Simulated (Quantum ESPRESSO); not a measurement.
## Energy mapping worked by hand: NaFeAs

Aim: get Heisenberg couplings of NaFeAs from the energies of collinear orders, with pencil and paper, and test them on an order left out of the fit.

Main program and level: Quantum ESPRESSO 7.5; PBE; plane waves with GBRV 1.5 PBE potentials, no spin-orbit coupling.

## 1. The starting structure

Symmetry: P4/nmm, No. 129, tetragonal system. The conventional cell has a = 3.877 Å, b = 3.877 Å, c = 7.322 Å, α = 90.00°, β = 90.00°, γ = 90.00°. Nearest to Na lie 5 As at 2.94 to 3.14 Å and 4 Fe at 3.26 Å. Nearest to Fe lie 4 As at 2.49 Å and 4 Fe at 2.74 Å and 4 Na at 3.26 Å. Nearest to As lie 4 Fe at 2.49 Å and 5 Na at 2.94 to 3.14 Å. Farther neighbours are not listed.

Coordinates:

```cif
data_structure
_symmetry_space_group_name_H-M 'P4/nmm:1'
_symmetry_Int_Tables_number 129
_cell_length_a 3.8768
_cell_length_b 3.8768
_cell_length_c 7.3222
_cell_angle_alpha 90.000
_cell_angle_beta 90.000
_cell_angle_gamma 90.000
_cell_volume 110.05
loop_
_atom_site_label
_atom_site_type_symbol
_atom_site_symmetry_multiplicity
_atom_site_Wyckoff_symbol
_atom_site_fract_x
_atom_site_fract_y
_atom_site_fract_z
_atom_site_occupancy
Na1 Na 2 c 0.00000 0.50000 0.35718 1
Fe1 Fe 2 a 0.00000 0.00000 0.00000 1
As1 As 2 c 0.50000 0.00000 0.21372 1
```

The cell comes from Materials Project 2023-11-01, a database of computed structures, and need not be the stable phase.

## 2. The parallel order

All energies count from this run.

The input, pw.in:

```
&CONTROL
  calculation = 'scf'
  prefix = 'pwscf'
  outdir = './tmp'
  pseudo_dir = './pseudo'
  disk_io = 'nowf'
/
&SYSTEM
  ibrav = 0
  celldm(1) = 8
  nat = 6
  ntyp = 3
  ecutwfc = 40
  ecutrho = 280
  nbnd = 43
  occupations = 'smearing'
  smearing = 'fd'
  degauss = 0.00367493
  nspin = 2
  starting_magnetization(1) = 0
  starting_magnetization(2) = 0.175
  starting_magnetization(3) = 0
/
&ELECTRONS
  conv_thr = 1.2d-08
  electron_maxstep = 150
  mixing_beta = 0.3
/
ATOMIC_SPECIES
Na     22.9898 na_pbe_v1.5.uspp.F.UPF
Fe     55.8450 fe_pbe_v1.5.uspp.F.UPF
As     74.9216 as_pbe_v1.uspp.F.UPF
CELL_PARAMETERS alat
   0.9157536549487    0.0000000000000    0.0000000000000
   0.0000000000000    0.9157536549487    0.0000000000000
   0.0000000000000    0.0000000000000    1.7296111017104
ATOMIC_POSITIONS crystal
Na      0.0000000000    0.5000000000    0.3571843000
Na      0.5000000000    0.0000000000    0.6428157000
Fe      0.0000000000    0.0000000000    0.0000000000
Fe      0.5000000000    0.5000000000    0.0000000000
As      0.5000000000    0.0000000000    0.2137191700
As      0.0000000000    0.5000000000    0.7862808300
K_POINTS automatic
8 8 4 0 0 0
```

Command:

```sh
$ OMP_NUM_THREADS=1 mpirun -n 4 pw.x -nk 4 -in pw.in > pw.out
```

The log of the run:

```text
Program PWSCF v.7.5 starts
     [... lines left out ...]
     number of atoms/cell      =            6
     [... lines left out ...]
     number of electrons       =        60.00
     number of Kohn-Sham states=           43
     kinetic-energy cutoff     =      40.0000  Ry
     charge density cutoff     =     280.0000  Ry
     scf convergence threshold =      1.2E-08
     [... lines left out ...]
     16 Sym. Ops., with inversion, found ( 8 have fractional translation)
     [... lines left out ...]
     number of k points=    45  Fermi-Dirac smearing, width (Ry)=  0.0037
     [... lines left out ...]
     iteration # 16     ecut=    40.00 Ry     beta= 0.30
     [... lines left out ...]
     Magnetic moment per site  (integrated on atomic sphere of radius R)
     atom   1 (R=0.286)  charge=  8.2777  magn=  0.0092
     atom   2 (R=0.286)  charge=  8.2777  magn=  0.0092
     atom   3 (R=0.243)  charge= 14.3462  magn=  2.4626
     atom   4 (R=0.243)  charge= 14.3462  magn=  2.4626
     atom   5 (R=0.243)  charge=  2.8171  magn= -0.0540
     atom   6 (R=0.243)  charge=  2.8171  magn= -0.0540
     [... lines left out ...]
     the Fermi energy is     8.0470 ev
!    total energy              =    -772.03490143 Ry
     estimated scf accuracy    <       0.00000001 Ry
     smearing contrib. (-TS)   =      -0.00195940 Ry
     [... lines left out ...]
     total magnetization       =     4.96 Bohr mag/cell
     absolute magnetization    =     5.42 Bohr mag/cell
     convergence has been achieved in  16 iterations
   JOB DONE.
```

It took 32 s on 4 MPI ranks of AMD EPYC 9R45, shared host; peak memory 0.81 GiB.

Spin moment in the atom's sphere by atom:

```csv
atom,spin moment in the atom's sphere (μB)
Na1,0.01
Na2,0.01
Fe3,2.46
Fe4,2.46
As5,-0.05
As6,-0.05
```

Read from the output:

```
smearing term TS       : 0.02666 eV
magnetization          : 4.961 μB
absolute magnetization : 5.417 μB
final state            : ferromagnetic
```

## 3. The orders used for the fit

The other orders were run with the same settings, on meshes that hold the same points. Free energies are divided by the number of Fe atoms; q is in fractions of the reciprocal vectors of the first run's cell.

```csv
order,atoms,mesh,free energy (eV),eV per Fe,largest moment (μB)
F ++,6,8×8×4,-10504.0699,-5252.0350,2.46
AF +-,6,8×8×4,-10504.1382,-5252.0691,2.32
"AF q=(1/2,1/2,0) +-+-",12,4×8×4,-21008.4886,-5252.1222,2.42
```

## 4. Counting neighbours

With E = −Σ J e_i·e_j over ordered pairs of unit vectors, turning a neighbour from parallel to opposed costs 2J a Fe atom. So an order lies 2 Σ n J over the parallel one, n being the opposed neighbours in each shell.

```csv
shell,distance (Å),neighbours,opposed in AF +-,"opposed in AF q=(1/2,1/2,0) +-+-","opposed in AF q=(0,1/2,0) +-+-"
J1,2.74,4,4,2,2
J2,3.88,4,0,4,2
J3,5.48,4,0,0,4
```

Only J1 and J2 are kept.

## 5. Solving

```
2 × 4 × J1 = -34.1 meV    (AF +-)
2 × 2 × J1 + 2 × 4 × J2 = -87.2 meV    (AF q=(1/2,1/2,0) +-+-)
J1 = -4.26 meV
J2 = -8.77 meV
```

## 6. The test

The couplings now give the orders that were left out:

```
2 × 2 × (-4.26) + 2 × 2 × (-8.77) = -52.1 meV    (AF q=(0,1/2,0) +-+-)
```

The runs themselves:

```csv
order,atoms,mesh,free energy (eV),eV per Fe,largest moment (μB),over the parallel order (meV),foretold (meV)
"AF q=(0,1/2,0) +-+-",12,8×4×4,-21008.4819,-5252.1205,2.44,-85.5,-52.1
```

## 7. Outcome

```yaml
j1_fe_fe_at_2p74_a: -4.26 meV
j2_fe_fe_at_3p88_a: -8.77 meV
largest_miss_on_the_orders_left_out: 33 meV
```

In words: The model misses the order left out by 33 meV, 38 % of the largest energy difference, so it fails: these couplings alone don't describe the crystal. The largest moment changes by 5.8 % between the orders. Shells that were dropped are folded into the couplings or show in the miss.

[Logs and program files are shortened in this print: banners, set-up blocks, solver, clock and traceback lines can be left out without a mark of their own.]

[Logs are printed without paths, hosts, clocks, repeated set-up lines and the standing remarks that a program may print on its own settings, such as how far it seeks lower states.]

[Hosts, paths, dates, database ids (printed as entryN), source tags and the programs' standing remarks are cut or masked in the printed files.]

[Where a cell is said to come from a database of computed structures, the database is the Materials Project.]
